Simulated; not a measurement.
# The self-interstitial K_i (4-fold void) in K4BeP2 (R-3m) at charge −1

How does the lattice of K4BeP2 (R-3m) respond to K_i (4-fold void) at charge −1, and which states lie at the filling edge? The model is a cell of 56 host atoms with 1 K put in.

Calculated with an electronic-structure code; plane-wave PAW DFT, PBEsol; relaxation and single points of a defect supercell at fixed charge in a uniform background.

## 1. Set-up

The cell holds 57 atoms: 33 K, 8 Be and 16 P. Cell: a = 17.836 Å, b = 17.836 Å, c = 17.836 Å, α = 36.0°, β = 36.0°, γ = 36.0°. It derives from K4BeP2 (space group R-3m). Nearest the centre at fractional (0.220, 0.280, 0.250): K57 at 0.00 Å, K31 at 3.08 Å, K18 at 3.08 Å, K2 at 3.09 Å, K1 at 3.09 Å, K10 at 3.37 Å, K11 at 3.37 Å, P34 at 3.62 Å. The cell carries charge −1.

Structure file:

```xyz
57
Lattice="5.5087 3.1805 16.6627 -5.5087 3.1805 16.6627 0.0000 -6.3609 16.6627" Properties=species:S:1:pos:R:3 pbc="T T T"
K     0.0000    0.0000   15.5678
K     0.0000    0.0000    9.4262
K     0.0000    0.0000   19.7791
K     0.0000    0.0000    5.2149
Be    0.0000    0.0000    0.0000
P     0.0000    0.0000   23.0056
P     0.0000    0.0000    1.9884
K     0.0000   -3.1805   23.8991
K     0.0000   -3.1805   17.7575
K     0.0000   -3.1805   28.1104
K     0.0000   -3.1805   13.5462
Be    0.0000   -3.1805    8.3313
P     0.0000   -3.1805   31.3369
P     0.0000   -3.1805   10.3197
K    -2.7544    1.5902   23.8991
K    -2.7544    1.5902   17.7575
K    -2.7544    1.5902   28.1104
K    -2.7544    1.5902   13.5462
Be   -2.7544    1.5902    8.3313
P    -2.7544    1.5902   31.3369
P    -2.7544    1.5902   10.3197
K    -2.7544   -1.5902   32.2304
K    -2.7544   -1.5902   26.0889
K    -2.7544   -1.5902   36.4417
K    -2.7544   -1.5902   21.8775
Be   -2.7544   -1.5902   16.6627
P    -2.7544   -1.5902   39.6683
P    -2.7544   -1.5902   18.6510
K     2.7544    1.5902   23.8991
K     2.7544    1.5902   17.7575
K     2.7544    1.5902   28.1104
K     2.7544    1.5902   13.5462
Be    2.7544    1.5902    8.3313
P     2.7544    1.5902   31.3369
P     2.7544    1.5902   10.3197
K     2.7544   -1.5902   32.2304
K     2.7544   -1.5902   26.0889
K     2.7544   -1.5902   36.4417
K     2.7544   -1.5902   21.8775
Be    2.7544   -1.5902   16.6627
P     2.7544   -1.5902   39.6683
P     2.7544   -1.5902   18.6510
K     0.0000    3.1805   32.2304
K     0.0000    3.1805   26.0889
K     0.0000    3.1805   36.4417
K     0.0000    3.1805   21.8775
Be    0.0000    3.1805   16.6627
P     0.0000    3.1805   39.6683
P     0.0000    3.1805   18.6510
K     0.0000    0.0000   40.5617
K     0.0000    0.0000   34.4202
K     0.0000    0.0000   44.7731
K     0.0000    0.0000   30.2089
Be    0.0000    0.0000   24.9940
P     0.0000    0.0000   47.9996
P     0.0000    0.0000   26.9823
K    -0.3346    0.0000   12.4970
```

The host's dielectric constants go in as inputs: (4.12, 4.12, 5.00) for the electrons alone, (7.22, 7.22, 11.03) with the ions, computed on the host (DFPT, PBEsol).

The cell's shortest repeat is 11.0 Å.

## 2. Relaxation, PBEsol

The atoms start from small random displacements, which break the site symmetry. Forces are taken at the zone centre alone. The cell holds 1 electron more than the neutral one, with a uniform background that keeps it neutral on the whole.

qm1.relax/input.yaml reads:

```yaml
crystal:
  lattice:
    - [2.75436286, 1.59023216, 8.3313251]
    - [-2.75436286, 1.59023216, 8.3313251]
    - [0.0, -3.18046426, 8.33132511]
  atoms:
    - { symbol: K, position: [0.62286091, 0.62286091, 0.62286091] }
    - { symbol: K, position: [0.37713909, 0.37713909, 0.37713909] }
    - { symbol: K, position: [0.79135407, 0.79135407, 0.79135407] }
    - { symbol: K, position: [0.20864593, 0.20864593, 0.20864593] }
    - { symbol: Be, position: [0.0, 0.0, 0.0] }
    - { symbol: P, position: [0.92044641, 0.92044641, 0.92044641] }
    - { symbol: P, position: [0.07955359, 0.07955359, 0.07955359] }
  supercell: [2, 2, 2]
  defects:
    - { interstitial: { symbol: K, position: [0.219634, 0.280366, 0.25] } }
total_charge: -1
basis:
  ecutwfc: 420
  xc_grid: 2
hamiltonian:
  xc: pbesol
kpoints:
  mp_grid: { grid: [1, 1, 1] }
scf:
  occupations: { method: fixed }
  max_iter: 60
output:
  forces: true
  charged_corrections: { epsilon: [4.12, 4.12, 5.0], static_epsilon: [7.22, 7.22, 11.03] }
relax:
  f_tol: 0.02
  max_steps: 80
  random_displacement: { seed: 6532 }
checkpoint:
  write: "../qm1.relax.run"
  compress: false
  write_wavefunctions: true
  write_every: 100000
```

The run is started by

```
> dft run input.yaml --threads 4 --pin off --max-ram 6594MiB --backend cpu --events-out ev --progress --plain --runs-dir out
```

Numbers of over 12 decimals in the logs are rounded to 6 here.

The log of the run:

```text
[... repeated set-up lines and file paths are left out, and long positions are rounded to six places ...]
basis.fft_grid_basis auto: the FFT boxes are laid along the combinations [[1, 0, -1], [0, 1, -1], [0, 0, 1]] of the cell's own vectors, 11.017, 11.017 and 17.836 Å long. The dense box has 75×75×120 points. [...]
Engine: dft, aarch64-unknown-linux-gnu
Pseudopotentials: kind: paw
Pseudopotential: K, paw, valence charge 9, recommended cutoff 420 eV (normal), K.paw
Pseudopotential: Be, paw, valence charge 2, recommended cutoff 420 eV (normal), Be.paw
Pseudopotential: P, paw, valence charge 5, recommended cutoff 420 eV (normal), P.paw
Functional definition: PBEsol
  exchange = pbesol_x
  correlation = pbesol_c
Crystal: 57 atoms, lattice volume = 1751.608 Å³
Basis set: ecut = 420 eV, 34279 PW (Γ), FFT grids on a1−a3, a2−a3, a3, exchange–correlation on 150×150×240 points (8 copies of the dense FFT grid, shifted against one another)
Bands: 254, of which v1, the nominal top of the filled ones, is band 197 counted from 1 (196 counted from 0)
Symmetry: 1 space group operations
k-points: 1
Non-local potential: K, projectors of the file, l = 0: 3, l = 1: 2, l = 2: 2
Non-local potential: Be, projectors of the file, l = 0: 2, l = 1: 2, l = 2: 1
Non-local potential: P, projectors of the file, l = 0: 2, l = 1: 2, l = 2: 2
PAW form: soft (Blöchl's): semilocal exchange-correlation on the pseudo side does not see the compensation charge
PAW frozen core: K, regenerated for the run's functional, and the local potential with it (the file was generated under x = pbe(κ = 0.804, μ = 0.219515), c = pbe(β = 0.066725))
PAW frozen core: Be, regenerated for the run's functional, and the local potential with it (the file was generated under x = pbe(κ = 0.804, μ = 0.219515), c = pbe(β = 0.066725))
PAW frozen core: P, regenerated for the run's functional, and the local potential with it (the file was generated under x = pbe(κ = 0.804, μ = 0.219515), c = pbe(β = 0.066725))
PAW one-centre angular grid: K, 110 points (default); XC on 64 Gauss nodes
PAW one-centre angular grid: Be, 110 points (default); XC on 64 Gauss nodes
PAW one-centre angular grid: P, 110 points (default); XC on 64 Gauss nodes
Initial density: superposition of atomic densities (neutral atoms scaled as one to the charged cell's electrons: chi_scale 0, normalization atom), corrected by the library's trained network
Initial wavefunctions: pseudopotential atomic-orbital guess
Functional: x = pbesol(κ = 0.804, μ = 0.123457), c = pbesol(β = 0.046)
SCF iter   1: F=—  HF=-62605.205125 eV  |F-HF|=—  |Δ(HF+E_count)|=         —  Δρ=4.57e-3  dr2=6.05e-1  ethr=1.77e-3  ⟨swp⟩=7.0  Hψ=790  notcnv=0  defer=53
preconditioner: auto → Resta (q_TF=auto, 2.128 Å⁻¹)  ε∞=2.4  [insulator: Δε(μ)=0.709 eV  Ē_g=13.426 eV  n_scr=286 (ndim 8)  ℏωp=15.9 eV  f_vac=0.060  ε∞_Penn≈2.4]
SCF iter   2: F=—  HF=-62605.052395 eV  |F-HF|=—  |Δ(HF+E_count)|=   1.53e-1  Δρ=1.82e-3  dr2=1.16e-1  ethr=1.54e-4  ⟨swp⟩=5.0  Hψ=492  notcnv=0  defer=55
SCF iter   3: F=—  HF=-62605.053407 eV  |F-HF|=—  |Δ(HF+E_count)|=   1.01e-3  Δρ=8.51e-4  dr2=1.24e-1  ethr=2.96e-5  ⟨swp⟩=6.0  Hψ=386  notcnv=0  defer=55
SCF iter   4: F=—  HF=-62605.042108 eV  |F-HF|=—  |Δ(HF+E_count)|=   1.13e-2  Δρ=4.59e-4  dr2=8.12e-3  ethr=2.96e-5  ⟨swp⟩=6.0  Hψ=264  notcnv=0  defer=55
SCF iter   5: F=—  HF=-62605.046825 eV  |F-HF|=—  |Δ(HF+E_count)|=   4.72e-3  Δρ=1.42e-4  dr2=1.02e-3  ethr=2.06e-6  ⟨swp⟩=3.0  Hψ=307  notcnv=0  defer=55
SCF iter   6: F=—  HF=-62605.047098 eV  |F-HF|=—  |Δ(HF+E_count)|=   2.73e-4  Δρ=6.07e-5  dr2=2.19e-4  ethr=2.58e-7  ⟨swp⟩=3.0  Hψ=287  notcnv=0  defer=55
SCF iter   7: F=—  HF=-62605.047172 eV  |F-HF|=—  |Δ(HF+E_count)|=   7.43e-5  Δρ=3.18e-5  dr2=1.40e-4  ethr=5.55e-8  ⟨swp⟩=3.0  Hψ=254  notcnv=0  defer=55
SCF iter   8: F=—  HF=-62605.047177 eV  |F-HF|=—  |Δ(HF+E_count)|=   4.85e-6  Δρ=1.47e-5  dr2=1.15e-5  ethr=3.54e-8  ⟨swp⟩=2.0  Hψ=252  notcnv=0  defer=55
SCF iter   9: F=-62605.047180 eV  HF=-62605.047179 eV  |F-HF|=6.26e-7  |Δ(HF+E_count)|=   2.18e-6  Δρ=5.01e-6  dr2=1.01e-6  ethr=2.54e-9  ⟨swp⟩=6.0  Hψ=714  notcnv=0
SCF 1 converged in 9 iterations: F = -62605.047180 eV  dr2 = 1.01e-6
  greatest PAW one-centre occupation: 0.987 electrons in one spin orbital (limit 2), on the K atom at site 56 (counted from 0), in its partial waves of l = 0
relax step   1: F+E_penalty+E_count = -62605.04718008 eV  Δ(F+E_penalty+E_count) = +0.000e0 eV  max|allowed force component| = 1.866e0 eV/Å  Δτ_max = 0.0000 Å  (9 SCF iters, dr2 threshold 1.00e-5 eV, accepted)
[... the SCF cycles and remarks between the steps are left out from here to the last step ...]
relax step   2: F+E_penalty+E_count = -62606.11025101 eV  Δ(F+E_penalty+E_count) = -1.063e0 eV  max|allowed force component| = 1.030e0 eV/Å  Δτ_max = 0.1955 Å  (6 SCF iters, dr2 threshold 1.00e-4 eV, accepted)
relax step   3: F+E_penalty+E_count = -62606.44872409 eV  Δ(F+E_penalty+E_count) = -3.385e-1 eV  max|allowed force component| = 3.254e-1 eV/Å  Δτ_max = 0.2000 Å  (6 SCF iters, dr2 threshold 6.63e-5 eV, accepted)
relax step   4: F+E_penalty+E_count = -62606.48884392 eV  Δ(F+E_penalty+E_count) = -4.012e-2 eV  max|allowed force component| = 3.635e-2 eV/Å  Δτ_max = 0.1251 Å  (6 SCF iters, dr2 threshold 1.06e-5 eV, accepted)
SCF iter   1: F=—  HF=-62606.489241 eV  |F-HF|=—  |Δ(HF+E_count)|=         —  Δρ=2.31e-4  dr2=1.20e-3  ethr=5.53e-6  ⟨swp⟩=7.0  Hψ=628  notcnv=0  defer=54
SCF iter   2: F=—  HF=-62606.489008 eV  |F-HF|=—  |Δ(HF+E_count)|=   2.34e-4  Δρ=1.12e-4  dr2=2.33e-4  ethr=3.04e-7  ⟨swp⟩=2.0  Hψ=427  notcnv=0  defer=54
SCF iter   3: F=—  HF=-62606.489011 eV  |F-HF|=—  |Δ(HF+E_count)|=   3.35e-6  Δρ=4.21e-5  dr2=1.88e-4  ethr=5.92e-8  ⟨swp⟩=2.0  Hψ=364  notcnv=0  defer=54
SCF iter   4: F=—  HF=-62606.488998 eV  |F-HF|=—  |Δ(HF+E_count)|=   1.34e-5  Δρ=1.88e-5  dr2=2.59e-5  ethr=4.77e-8  ⟨swp⟩=2.0  Hψ=241  notcnv=0  defer=54
SCF iter   5: F=—  HF=-62606.490172 eV  |F-HF|=—  |Δ(HF+E_count)|=   1.17e-3  Δρ=5.74e-6  dr2=1.15e-6  ethr=6.58e-9  ⟨swp⟩=2.0  Hψ=242  notcnv=0  defer=54
SCF iter   6: F=—  HF=-62606.490172 eV  |F-HF|=—  |Δ(HF+E_count)|=   2.41e-7  Δρ=2.36e-6  dr2=2.15e-7  ethr=2.91e-10  ⟨swp⟩=3.0  Hψ=281  notcnv=0  defer=54
SCF iter   7: F=—  HF=-62606.490173 eV  |F-HF|=—  |Δ(HF+E_count)|=   9.65e-8  Δρ=1.00e-6  dr2=1.04e-7  ethr=2.54e-11  ⟨swp⟩=5.0  Hψ=735  notcnv=0
SCF iter   8: F=-62606.490173 eV  HF=-62606.490173 eV  |F-HF|=1.64e-9  |Δ(HF+E_count)|=   4.45e-9  Δρ=3.54e-7  dr2=6.37e-9  ethr=2.54e-11  ⟨swp⟩=4.0  Hψ=665  notcnv=0
SCF 5 converged in 8 iterations: F = -62606.490173 eV  dr2 = 6.37e-9
relax step   5: F+E_penalty+E_count = -62606.49017251 eV  Δ(F+E_penalty+E_count) = -1.329e-3 eV  max|allowed force component| = 7.015e-3 eV/Å  Δτ_max = 0.0242 Å  (8 SCF iters, accepted)
NSCF: frozen V_eff on 1 k-points
the band table was solved once a step of the walk had ended and its energy, with any forces and stress, was formed, with the checks that follow a solve (1308 applications of the Hamiltonian). They found nothing against the state; [...]
SCF converged after 8 iterations
Free energy (F): -62606.490173 eV
Harris-Foulkes:  -62606.490173 eV  (|F-HF|=1.64e-9)
Internal energy: -62606.490173 eV  (E = F + TS)
E sigma→0 (E₀):  -62606.490173 eV
Fermi energy:    4.640815 eV
--- Per-component energies (eV) ---
  E_band       = -3656.412280
  E_kinetic    = 9643.713852
  E_local      = -21547.386193  (includes V_loc(G=0)·N_el)
  E_nonlocal   = 1043.147350
  E_hartree    = 7420.516242
  E_xc         = -5531.415619
  E_vxc        = -6530.585637  (∫ρ·V_xc dr)
  E_paw        = -34465.867689  (= ΣΔE_a)
  E_vpaw       = -1106.334571  (= ΣTr[D̂ρ^β])
  E_aug_tail   = -0.000064  (compensation charges beyond the density's cutoff)
  E_ewald      = -19173.572050
  E_core_change = 4.373998  (= ΣΔE_core)
  E_smearing   = -0.000000  (= −TS)
  E_closure    = -0.000000  (closes the sum)
  E_deformation_potential = -10.358817  (in the stress; not in F)
  Σ components = -62606.490173   (vs F -62606.490173, Δ=0.00e0)
--- Forces (eV/Å), atoms counted from 1 ---
  atom   1  K     -0.00064409     0.00066338    -0.00235225
  atom   2  K     -0.00021030    -0.00077428     0.00154066
  [... 7 atoms left out ...]
  atom  10  K     -0.00065278    -0.00186420     0.00051090
  atom  11  K     -0.00017269     0.00128901     0.00002093
  [... 6 atoms left out ...]
  atom  18  K      0.00071678     0.00003809     0.00091624
  [... 2 atoms left out ...]
  atom  21  P      0.00059024    -0.00043782     0.00015353
  [... 9 atoms left out ...]
  atom  31  K      0.00172772     0.00142279    -0.00084943
  atom  32  K     -0.00086804    -0.00019033     0.00107116
  [... 1 atom left out ...]
  atom  34  P     -0.00062447     0.00019940     0.00099137
  [... 22 atoms left out ...]
  atom  57  K      0.00201472    -0.00006702     0.00019005
  max |Σ_I F_I| component: 7.31e-6 eV/Å
--- Charged-cell corrections in eV (Makov–Payne, q = -1.000 e, ε = [7.220, 7.220, 11.030]) ---
  F (periodic)     = -62606.490173  (uncorrected; the corrections below are reported, never added to it)
  E_corr1          = +0.200257  (monopole, q²α_M/2ε̄L, of the cell on which ε is isotropic)
  F Makov-Payne    = -62606.289915  (F + E_corr1; no measured alignment; for a localised charge, not one spread in a band: unchecked)
  no potential alignment in this run, which stands beside a crystal: run the host's input off dft write-host-input, and read the two finished runs by dft place-levels (neither reads a slab, a wire or a sheet, whose cell leaves a vacuum)
--- Band table (eV) ---
  k-point 0: bands = ["-27.3958", "-26.7572", "-26.7569", "-26.6224", [... 246 left out ...] "8.3904", "8.3904", "8.4083", "8.4847"]
--- Relaxed structure (5 steps of the walk, 5 accepted, 0 SCFs on fresh bases) ---
  F+E_penalty+E_count = -62606.49017251 eV   max|allowed force component| = 7.015e-3 eV/Å
  atoms:
    - { symbol: K, position: [0.320082, 0.319728, 0.321137] }
    - { symbol: K, position: [0.179311, 0.179380, 0.180246] }
    [... 7 atoms left out ...]
    - { symbol: K, position: [0.401620, 0.401739, 0.877783] }
    - { symbol: K, position: [0.097591, 0.097429, 0.623506] }
    [... 6 atoms left out ...]
    - { symbol: K, position: [0.097179, 0.622762, 0.098438] }
    [... 2 atoms left out ...]
    - { symbol: P, position: [0.047435, 0.529044, 0.048698] }
    [... 9 atoms left out ...]
    - { symbol: K, position: [0.876391, 0.402002, 0.402925] }
    - { symbol: K, position: [0.621999, 0.097510, 0.098776] }
    [... 1 atom left out ...]
    - { symbol: P, position: [0.970434, 0.451535, 0.452529] }
    [... 22 atoms left out ...]
    - { symbol: K, position: [0.248748, 0.250560, 0.250683] }
```

The job ended after 42 s (4 threads of Arm Neoverse V2, shared host; peak memory 1.7 GiB).

Step by step:

| step | energy less that of the first step (eV) | largest force component (eV/Å) |
| --- | --- | --- |
| 1 | 0.0000 | 1.8657 |
| 2 | -1.0631 | 1.0302 |
| 3 | -1.4015 | 0.3254 |
| 4 | -1.4417 | 0.0363 |
| 5 | -1.4430 | 0.0070 |

The atoms that moved most (Å, from the sites as typed, ahead of the random displacement, the mean shift of all atoms taken out):

| atom | dx | dy | dz | length |
| --- | --- | --- | --- | --- |
| K1 | -0.004 | -0.001 | 0.447 | 0.447 |
| K2 | -0.007 | 0.001 | -0.443 | 0.443 |
| K57 | 0.318 | 0.000 | 0.003 | 0.318 |
| K31 | -0.147 | -0.081 | -0.092 | 0.192 |
| K18 | -0.147 | 0.080 | 0.093 | 0.192 |
| K10 | -0.007 | 0.159 | -0.095 | 0.185 |
| K11 | -0.006 | -0.159 | 0.095 | 0.185 |
| K17 | 0.127 | -0.076 | -0.094 | 0.175 |

The largest force component ends at 0.0070 eV/Å, within the tolerance of 0.02 eV/Å. The energy fell by 1.44 eV, counted from the randomly displaced start.

Neighbours of K57 at the end:

| atom | distance (Å) |
| --- | --- |
| K1 | 3.515 |
| K2 | 3.517 |
| K18 | 3.523 |
| K31 | 3.525 |
| K11 | 3.529 |
| K10 | 3.531 |
| K32 | 3.532 |
| K17 | 3.534 |

[end of part 1 of 2]

[Logs are printed without paths, hosts, clocks, repeated set-up lines and the standing remarks that a program may print on its own settings, such as how far it seeks lower states.]

[Hosts, paths, dates, database ids (printed as entryN), source tags and the programs' standing remarks are cut or masked in the printed files.]

[A defect's name tells the site on which it was built; relaxed atoms can leave that site.]

[For some hosts the program warned that the k-mesh of the response run may be too coarse for force constants and the static dielectric constant; such warnings are not shown here.]
